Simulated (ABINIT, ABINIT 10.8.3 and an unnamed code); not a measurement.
## Excitons of AgBr (Bromargyrite) on ever denser meshes

Aim: follow the lowest exciton of AgBr (Bromargyrite) as the mesh is refined.

Main program and level: ABINIT 10.8.3 and the unnamed code; PBE and many-body steps on it, plane waves.

### 1. The starting structure

Symmetry: Fm-3m, No. 225, cubic system. Conventional cell: a = 5.774 Å, b = 5.774 Å, c = 5.774 Å, α = 90.00°, β = 90.00°, γ = 90.00°. Ag has 6 Br at 2.89 Å nearest. Nearest to Br lie 6 Ag at 2.89 Å. Farther neighbours and most contacts between anions are not listed.

The cell and positions come from the Crystallography Open Database and are kept as given unless a step says otherwise.

### 2. Empty states on the mesh, 4×4×4 mesh, 114 bands

This step: ABINIT 10.8.3; DFT, PBE, plane waves, norm-conserving pseudopotentials.

The sums over transitions need many empty states on a uniform mesh; this step solves for them.

run.abi

```
acell 3*1.0 Angstrom
rprim 
  0.000000000000 2.887250000000 2.887250000000
  2.887250000000 0.000000000000 2.887250000000
  2.887250000000 2.887250000000 0.000000000000
ntypat 2
znucl 47 35
natom 2
typat 1 2
xred 
  0.000000000000 0.000000000000 0.000000000000
  0.500000000000 0.500000000000 0.500000000000
pp_dirpath "pseudos"
pseudos "Ag.upf, Br.upf"
ecut 37
ngkpt 4 4 4
nshiftk 1
shiftk 0 0 0
kptopt 1
chksymbreak 0
irdden 1
istwfk *1
nband 114
prtvol 0
optdriver 6
gwr_task "HDIAGO"
paral_kgb 0
occopt 1
indata_prefix "in"
outdata_prefix "out"
tmpdata_prefix "tmp"
```

Launch:

```sh
$ OMP_NUM_THREADS=1 mpirun -n 4 abinit run.abi > log
```

Output:

```text
.Version 10.8.3 of ABINIT. v10.8.2 released Aug 2026.

 Symmetries : space group Fm -3 m (#225); Bravais cF (face-center cubic)
[... echo of the input left out ...]
== DATASET  1 ==================================================================
-   mpi_nproc: 4, omp_nthreads: 1 (-1 if OMP is not activated)

--- !DatasetInfo
iteration_state: {dtset: 1, }
dimensions: {natom: 2, nkpt: 8, mband: 114, nsppol: 1, nspinor: 1, nspden: 1, mpw: 3512, }
cutoff_energies: {ecut:  37.0, pawecutdg:  -1.0, }
[...]
Indirect band gap semiconductor
 Fundamental gap:     0.676 (eV)
   VBM:     4.662 (eV) at k: [ 5.0000E-01,  0.0000E+00,  0.0000E+00]
   CBM:     5.338 (eV) at k: [ 0.0000E+00,  0.0000E+00,  0.0000E+00]
 Direct gap:         2.544 (eV) at k: [ 0.0000E+00,  0.0000E+00,  0.0000E+00]

== END DATASET(S) ==============================================================
================================================================================

 -outvars: echo values of variables after computation  --------
           etotal      0.0000000000E+00
            nband         114
             nkpt           8
          spgroup         225
 [... the other variables as echoed above ...]

 Calculation completed.
```

The job ended after 53 s (4 MPI ranks of Arm Neoverse V2, shared host; peak memory 2.9 GiB).

Numbers from this step:

* gap: 0.6764 eV
* k of the valence top: 0.5, 0, 0
* k of the conduction bottom: 0, 0, 0
* least direct gap: 2.544 eV
* k points computed: 8
* lowest point of the top converged band, above the valence top: 80.8682 eV

On this mesh the gap is 0.676 eV.

The density comes from a self-consistent run that is not shown.

### 3. Screening, 4×4×4 mesh, 106 bands, screening to 149.7 eV

The RPA dielectric matrix is built and inverted for each q.

This step: RPA screening on PBE, plane waves, norm-conserving pseudopotentials.

run.abi, as its differences from that of step 2:

```diff
@@ -20,10 +20,11 @@
 chksymbreak 0
-irdden 1
 istwfk *1
-nband 114
-prtvol 0
-optdriver 6
-gwr_task "HDIAGO"
-paral_kgb 0
 occopt 1
+irdwfk 1
+optdriver 3
+nband 106
+ecuteps 5.5
+inclvkb 2
+awtr 1
+symchi 1
 indata_prefix "in"
```

Output:

```text
.Version 10.8.3 of ABINIT. v10.8.2 released Aug 2026.

 Symmetries : space group Fm -3 m (#225); Bravais cF (face-center cubic)
[... echo of the input left out ...]
== DATASET  1 ==================================================================
-   mpi_nproc: 4, omp_nthreads: 1 (-1 if OMP is not activated)

--- !DatasetInfo
iteration_state: {dtset: 1, }
dimensions: {natom: 2, nkpt: 8, mband: 106, nsppol: 1, nspinor: 1, nspden: 1, mpw: 3512, }
cutoff_energies: {ecut:  37.0, pawecutdg:  -1.0, }
[...]
--------------------------------------------------------------------------------
[... chi0 elements left out ...]
 For q-point:  0.000010 0.000020 0.000030
  dielectric constant =   6.7296
  dielectric constant without local fields =   7.2694

  Average fulfillment of the sum rule on Im[epsilon] for q-point    1 :     67.55  [%]
[... wings left out ...]
  q-point number  2        q = ( 0.250000, 0.000000, 0.000000) [r.l.u.]
--------------------------------------------------------------------------------
[... chi0 elements left out ...]
  Average fulfillment of the sum rule on Im[epsilon] for q-point    2 :     80.49  [%]

 [... 6 further q-points ...]
```

It took 23 s on 4 MPI ranks; peak memory 0.89 GiB; 93 s of CPU time.

Numbers from this step:

```yaml
eps_infinity_with_local_fields_on_this_mesh_along_the_program_s_q_direction: 6.730
the_same_without_local_fields: 7.269
plasma_frequency: 27.29 eV
plane_waves_in_the_screening_matrix: 181
```

Local fields lower ε∞ by 7 %. On a Γ-centred mesh this coarse the value itself is usually too large, while a short band sum pulls it down.

### 4. Self-energy, 4×4×4 mesh, 106 bands, screening to 149.7 eV

The self-energy is evaluated for the states that the input lists, and the levels follow from it, in one-shot runs by the linearised quasiparticle equation.

This step: G0W0 on PBE, plane waves, norm-conserving pseudopotentials.

run.abi, as its differences from that of step 3:

```diff
@@ -23,8 +23,17 @@
 irdwfk 1
-optdriver 3
+optdriver 4
 nband 106
+gwcalctyp 0
+ecutsigx 37
+symsigma 1
+nkptgw 2
+kptgw 
+  0.5000000000 0.0000000000 0.0000000000
+  0.0000000000 0.0000000000 0.0000000000
+bdgw 
+  12 15
+  11 17
 ecuteps 5.5
-inclvkb 2
-awtr 1
-symchi 1
+irdscr 1
+ppmodel 1
 indata_prefix "in"
```

Output:

```text
.Version 10.8.3 of ABINIT. v10.8.2 released Aug 2026.

 Symmetries : space group Fm -3 m (#225); Bravais cF (face-center cubic)
[... echo of the input left out ...]
== DATASET  1 ==================================================================
-   mpi_nproc: 4, omp_nthreads: 1 (-1 if OMP is not activated)

--- !DatasetInfo
iteration_state: {dtset: 1, }
dimensions: {natom: 2, nkpt: 8, mband: 106, nsppol: 1, nspinor: 1, nspden: 1, mpw: 3512, }
cutoff_energies: {ecut:  37.0, pawecutdg:  -1.0, }
[...]
Band     E0 <VxcDFT>   SigX SigC(E0)      Z dSigC/dE  Sig(E)    E-E0       E
[...]
16  14.594 -11.297  -6.448  -4.277   0.819  -0.221 -10.828   0.469  15.063
       17  14.594 -11.297  -6.448  -4.277   0.819  -0.221 -10.828   0.469  15.063

== END DATASET(S) ==============================================================
================================================================================

 -outvars: echo values of variables after computation  --------
           etotal      0.0000000000E+00
            nband         106
             nkpt           8
          spgroup         225
 [... the other variables as echoed above ...]

 Calculation completed.
```

Run time: 6.9 s. Hardware: 4 MPI ranks; peak memory 0.84 GiB; 27 s of CPU time.

Numbers from this step:

| Item | Value |
| --- | --- |
| G0W0 gap on the points computed | 1.602 eV |
| starting gap on the mesh | 0.6764 eV |
| k of the valence top | 0.5, 0, 0 |
| k of the conduction bottom | 0, 0, 0 |
| least direct G0W0 gap on the computed points | 3.660 eV |

The gap on the mesh goes from 0.68 eV to 1.60 eV, a correction of +0.93 eV.

The gap opens by 0.926 eV; the next steps shift the empty bands rigidly by 0.926 eV. The least direct G0W0 gap is 3.660 eV, so this shift leaves the direct transitions −0.19 eV off.

### 5. Excitons

Optical absorption needs the electron-hole interaction, solved here in a basis of vertical transitions on the mesh.

This step: Bethe-Salpeter equation on PBE with a scissors shift, plane waves, norm-conserving pseudopotentials.

run.abi, as its differences from that of step 4:

```diff
@@ -23,17 +23,17 @@
 irdwfk 1
-optdriver 4
-nband 106
-gwcalctyp 0
-ecutsigx 37
-symsigma 1
-nkptgw 2
-kptgw 
-  0.5000000000 0.0000000000 0.0000000000
-  0.0000000000 0.0000000000 0.0000000000
-bdgw 
-  12 15
-  11 17
-ecuteps 5.5
+optdriver 99
+bs_calctype 1
+mbpt_sciss 0.926 eV
+bs_loband 6
+nband 15
+bs_exchange_term 1
+bs_coulomb_term 11
+bs_coupling 0
+bs_algorithm 1
+bs_freq_mesh 0 9 0.05 eV
+zcut 0.15 eV
+ecuteps 4
+ecutwfn 18.5
+inclvkb 2
 irdscr 1
-ppmodel 1
 indata_prefix "in"
```

Output:

```text
.Version 10.8.3 of ABINIT. v10.8.2 released Aug 2026.

 Symmetries : space group Fm -3 m (#225); Bravais cF (face-center cubic)
[... echo of the input left out ...]
== DATASET  1 ==================================================================
-   mpi_nproc: 4, omp_nthreads: 1 (-1 if OMP is not activated)

--- !DatasetInfo
iteration_state: {dtset: 1, }
dimensions: {natom: 2, nkpt: 8, mband: 15, nsppol: 1, nspinor: 1, nspden: 1, mpw: 1243, }
cutoff_energies: {ecut:  18.5, pawecutdg:  -1.0, }
electrons: {nelect:   2.60000000E+01, charge:   0.00000000E+00, occopt:   1.00000000E+00, tsmear:   1.00000000E-02, }

 Exciton: Calculation of dielectric properties by solving the Bethe-Salpeter equation
 in frequency domain and reciprocal space on a transitions basis set.
 Based on a program developed by L. Reining, V. Olevano, F. Sottile,
 S. Albrecht, and G. Onida. Incorporated in ABINIT by M. Giantomassi.

.Using double precision arithmetic ; gwpc =  8

[... cell and pseudopotentials left out ...]
--------------------------------------------------------------------------------

 ==== K-mesh for the wavefunctions ====
 Number of points in the irreducible wedge :     8
[... list of points left out ...]
 Together with 48 symmetry operations and time-reversal symmetry
 yields    64 points in the full Brillouin Zone.

 ==== Q-mesh for the screening function ====
 Number of points in the irreducible wedge :     8
[... list of points left out ...]
 Together with 48 symmetry operations and time-reversal symmetry
 yields    64 points in the full Brillouin Zone.

 vcoul_init : cutoff-mode = AUXILIARY_FUNCTION
 q-points for optical limit:   1
     1)      0.000010    0.000020    0.000030
 setmesh: FFT mesh size selected  =    24x   24x   24
          total number of points  =        13824

 ==== Fundamental parameters for the solution of the Bethe-Salpeter equation: ====
 Algorithm: Direct diagonalization.
 Dimension of the v, W matrices,  npweps  = 137
 Cutoff for the wavefunctions,    npwwfn  = 1243
 Number of k-points in the IBZ,   nkibz   = 8
 Highest empty band included,     nband   = 15
 === Spin UP ===
 Number of resonant transitions          1024
 Lowest occupied state                   6
 Highest occupied state                  13
 Lowest unoccupied state                 14
 Highest unoccupied state                15
 Minimum frequency [eV]           Emin    =   0.00
 Maximum frequency [eV]           Emax    =   9.00
 Frequency step [eV]              dE      =   0.05
 Lorentzian broadening [eV]       eta     =   0.15
 RPA L0 with KS energies and KS wavefunctions
 Scissors operator energy [eV] =          0.93
 Local fields effects (v term) included
 Excitonic effects (W term) included
 Full W_GG' included
 W is read from an external SCR file
 Resonant-only calculation (Hermitian case)

 Calculating epsilon_Macro(q-->0,w), along the following directions:
 q = (  1.002704  0.000000  0.000000) [r.l.u.]
 q = (  0.000000  1.002704  0.000000) [r.l.u.]
 q = (  0.000000  0.000000  1.002704) [r.l.u.]
 q = (  0.000000  0.868367  0.868367) [r.l.u.]
 q = (  0.868367  0.000000  0.868367) [r.l.u.]
 q = (  0.868367  0.868367  0.000000) [r.l.u.]
 Number of electrons calculated from density =   25.9696; Expected =   26.0000
 average of density, n =  0.079944
 r_s =    1.4400
 omega_plasma =   27.2739 [eV]

. Writing resonant excitonic Hamiltonian on file out_BSR; file size=   0.01 [Gb].
 Direct diagonalization of the resonant excitonic Hamiltonian, Matrix size= 1024
. Using LAPACK sequential version.
 Excitonic eigenvalues in eV up to n=   32
   3.06146   3.06169   3.06175   3.84096   3.84387   3.89600   3.89791   3.89803
   4.03541   4.04266   4.04395   4.08412   4.08604   4.12316   4.12554   4.12602
   4.12634   4.12872   4.12876   4.15946   4.15968   4.15972   4.16353   4.16359
   4.30742   4.30959   4.31380   4.31700   4.31713   4.32000   4.32930   4.32936

 First excitonic eigenvalue=    3.06 [eV]
 Last  excitonic eigenvalue=   13.22 [eV]

 GW  direct gap       3.47  0.00 [eV]
 EXC direct gap       3.06  0.00 [eV]
 EXC binding energy   0.41  0.00 [eV]

 Excitonic eigenvalues up to the GW energy gap [eV]
  1 (  3.06  0.00)
  2 (  3.06  0.00)
  3 (  3.06  0.00)

 Macroscopic dielectric function:
 omega [eV] <KS_RPA_nlf>  <GW_RPA_nlf>  <BSE>
   0.0000   5.7648   0.0000   4.9110   0.0000   5.4808   0.0000
   0.0500   5.7656   0.0046   4.9114   0.0023   5.4814   0.0036
   0.1000   5.7679   0.0092   4.9126   0.0046   5.4832   0.0072
   0.1500   5.7717   0.0138   4.9145   0.0069   5.4862   0.0109
   0.2000   5.7770   0.0185   4.9171   0.0092   5.4904   0.0145
   0.2500   5.7839   0.0232   4.9206   0.0115   5.4958   0.0182
   0.3000   5.7923   0.0279   4.9248   0.0139   5.5025   0.0219
   0.3500   5.8023   0.0328   4.9298   0.0162   5.5104   0.0257
   0.4000   5.8140   0.0377   4.9356   0.0186   5.5195   0.0296
   0.4500   5.8273   0.0428   4.9421   0.0210   5.5299   0.0334

 Writing KS-RPA macroscopic dielectric function without local fields to file: out_RPA_NLF_MDF
 Writing GW-RPA macroscopic dielectric function without local fields to file: out_GW_NLF_MDF
 Writing EXC Macroscopic dielectric function to file: out_EXC_MDF

== END DATASET(S) ==============================================================
================================================================================

 -outvars: echo values of variables after computation  --------
           etotal      0.0000000000E+00
            nband          15
             nkpt           8
          spgroup         225
 [... the other variables as echoed above ...]

 Calculation completed.
```

The job ended after 26 s (4 MPI ranks; peak memory 0.37 GiB).

This step gave:

```
direct gap of the transition levels                            : 3.470 eV
transitions in the window                                      : 1024
first strong exciton (over a fiftieth of the strongest listed) : 3.061 eV
lowest state                                                   : 3.061 eV
binding of the lowest state below the direct gap               : 0.4083 eV
Coulomb term of one mesh cell                                  : 0.4176 eV
```

The binding is 0.98 times the screened Coulomb term of one mesh cell (0.42 eV), so it is not shown settled.

The lowest state lies at 3.061 eV, 0.408 eV under the direct gap.

Lines within 3 meV are set at the lowest of them, and the highest group, which the list may cut short, is left out. Lines of the exciton spectrum (strongest = 100):

```csv
position (eV),lines merged,"oscillator strength, relative"
3.062,3,79
3.841,2,0.0
3.896,3,0.0
4.035,1,53
4.043,2,100
4.084,2,0.2
```

The ε₂ has structure finer than the step of the table below, so its rows give means over 0.25 eV, whole bins alone (the curve runs from 0 to 9 eV). Peaks (eV: height): BSE 3.050: 8.88, 4.050: 17.6, 4.950: 16.3; no electron-hole interaction 3.450: 6.10, 4.550: 13.7, 5.400: 17.9, 6.250: 8.59; Kohn-Sham, no shift 2.550: 6.19, 3.600: 13.6, 4.450: 17.7, 5.300: 8.71.

Mean over the three Cartesian directions of q; broadening 0.15 eV; transition window only. Limits: finite bands, cutoff and mesh; d shell near the gap, gap tends to lie low; no spin-orbit coupling; coarse k mesh; exciton not shown settled in the k mesh. ε₂ against photon energy; means over each step:

```csv
photon energy (eV),BSE,no electron-hole interaction,"Kohn-Sham, no shift"
0.25,0.0183,0.0115,0.0233
0.50,0.0375,0.0235,0.0482
0.75,0.0589,0.0365,0.0768
1.00,0.0840,0.0509,0.112
1.25,0.115,0.0678,0.160
1.50,0.156,0.0882,0.231
1.75,0.214,0.114,0.356
2.00,0.304,0.149,0.635
2.25,0.466,0.199,1.63
2.50,0.832,0.279,4.96
2.75,2.12,0.430,2.91
3.00,6.90,0.810,1.70
3.25,4.50,2.43,2.87
3.50,2.50,5.11,9.30
3.75,4.81,2.20,10.8
4.00,14.2,1.82,5.47
4.25,9.22,3.95,8.45
4.50,4.95,11.4,15.9
4.75,8.51,8.91,9.18
5.00,14.6,5.20,6.46
5.25,8.29,11.5,7.74
5.50,5.14,14.7,4.69
5.75,5.79,7.43,2.86
6.00,3.67,6.74,2.51
6.25,2.47,7.56,2.08
6.50,2.36,3.67,1.62
6.75,1.96,2.81,1.51
7.00,1.31,2.37,2.46
7.25,1.14,1.93,3.15
7.50,1.95,1.51,2.99
7.75,2.79,1.66,2.72
8.00,2.72,2.85,2.10
8.25,2.50,3.07,1.95
8.50,2.35,2.97,2.71
8.75,1.79,2.62,1.91
```

### 6. Triplet (no exchange term)

run.abi, as its differences from that of step 5:

```diff
@@ -28,3 +28,3 @@
 nband 15
-bs_exchange_term 1
+bs_exchange_term 0
 bs_coulomb_term 11
@@ -32,3 +32,3 @@
 bs_algorithm 1
-bs_freq_mesh 0 9 0.05 eV
+bs_freq_mesh 0 7 0.05 eV
 zcut 0.15 eV
```

Output:

```text
.Version 10.8.3 of ABINIT. v10.8.2 released Aug 2026.

 Symmetries : space group Fm -3 m (#225); Bravais cF (face-center cubic)
[... echo of the input left out ...]
== DATASET  1 ==================================================================
-   mpi_nproc: 4, omp_nthreads: 1 (-1 if OMP is not activated)

--- !DatasetInfo
iteration_state: {dtset: 1, }
dimensions: {natom: 2, nkpt: 8, mband: 15, nsppol: 1, nspinor: 1, nspden: 1, mpw: 1243, }
cutoff_energies: {ecut:  18.5, pawecutdg:  -1.0, }
electrons: {nelect:   2.60000000E+01, charge:   0.00000000E+00, occopt:   1.00000000E+00, tsmear:   1.00000000E-02, }

 Exciton: Calculation of dielectric properties by solving the Bethe-Salpeter equation
 in frequency domain and reciprocal space on a transitions basis set.
 Based on a program developed by L. Reining, V. Olevano, F. Sottile,
 S. Albrecht, and G. Onida. Incorporated in ABINIT by M. Giantomassi.

.Using double precision arithmetic ; gwpc =  8

[... cell and pseudopotentials left out ...]
--------------------------------------------------------------------------------

 ==== K-mesh for the wavefunctions ====
 Number of points in the irreducible wedge :     8
[... list of points left out ...]
 Together with 48 symmetry operations and time-reversal symmetry
 yields    64 points in the full Brillouin Zone.

 ==== Q-mesh for the screening function ====
 Number of points in the irreducible wedge :     8
[... list of points left out ...]
 Together with 48 symmetry operations and time-reversal symmetry
 yields    64 points in the full Brillouin Zone.

 vcoul_init : cutoff-mode = AUXILIARY_FUNCTION
 q-points for optical limit:   1
     1)      0.000010    0.000020    0.000030
 setmesh: FFT mesh size selected  =    24x   24x   24
[...]
q = (  0.868367  0.868367  0.000000) [r.l.u.]
 Number of electrons calculated from density =   25.9696; Expected =   26.0000
 average of density, n =  0.079944
 r_s =    1.4400
 omega_plasma =   27.2739 [eV]

. Writing resonant excitonic Hamiltonian on file out_BSR; file size=   0.01 [Gb].
 Direct diagonalization of the resonant excitonic Hamiltonian, Matrix size= 1024
. Using LAPACK sequential version.
 Excitonic eigenvalues in eV up to n=   32
   3.04372   3.04408   3.04417   3.73377   3.74123   3.84787   3.85297   3.85320
   4.00346   4.01204   4.01347   4.04414   4.04679   4.12144   4.12544   4.12598
   4.12626   4.12725   4.12730   4.14835   4.14917   4.14925   4.16349   4.16354
   4.29308   4.30426   4.31033   4.31313   4.31464   4.31851   4.31979   4.32848

 First excitonic eigenvalue=    3.04 [eV]
 Last  excitonic eigenvalue=   13.17 [eV]

 GW  direct gap       3.47  0.00 [eV]
 EXC direct gap       3.04  0.00 [eV]
 EXC binding energy   0.43  0.00 [eV]

 Excitonic eigenvalues up to the GW energy gap [eV]
  1 (  3.04  0.00)
  2 (  3.04  0.00)
  3 (  3.04  0.00)

 Macroscopic dielectric function:
 omega [eV] <KS_RPA_nlf>  <GW_RPA_nlf>  <BSE>
   0.0000   5.7648   0.0000   4.9110   0.0000   5.5873   0.0000
   0.0500   5.7656   0.0046   4.9114   0.0023   5.5879   0.0038
   0.1000   5.7679   0.0092   4.9126   0.0046   5.5898   0.0076
[...]
0.4000   5.8140   0.0377   4.9356   0.0186   5.6282   0.0313
   0.4500   5.8273   0.0428   4.9421   0.0210   5.6392   0.0354

 Writing KS-RPA macroscopic dielectric function without local fields to file: out_RPA_NLF_MDF
 Writing GW-RPA macroscopic dielectric function without local fields to file: out_GW_NLF_MDF
 Writing EXC Macroscopic dielectric function to file: out_EXC_MDF

== END DATASET(S) ==============================================================
================================================================================

 -outvars: echo values of variables after computation  --------
           etotal      0.0000000000E+00
            nband          15
             nkpt           8
          spgroup         225
 [... the other variables as echoed above ...]

 Calculation completed.
```

It took 26 s on 4 MPI ranks; peak memory 0.37 GiB; 1.7 min of CPU time.

The lowest triplet lies at 3.044 eV; without spin-orbit coupling triplets are dark, so no spectrum is read.

(Part 1 of 3 ends here.)

[Paths, hosts, dates, memory and timing lines, banners, echoed tables and standing remarks are left out of the program output.]

[Logs are printed without paths, hosts, clocks, repeated set-up lines and the standing remarks that a program may print on its own settings, such as how far it seeks lower states.]

[Runs of the session that timed out or met a known fault of the program may be left out.]

[Hosts, paths, dates, database ids (printed as entryN), source tags and the programs' standing remarks are cut or masked in the printed files.]

[G0W0 gaps are taken among the corrected bands and points alone; a level outside them can change the order at an edge.]

[Where the unnamed code stands beside ABINIT at settings called matched, ABINIT's density can come from a denser mesh and the files from another edition; pairs whose starting gaps differed by over 0.03 eV were left out, so agreement reads better than it is.]
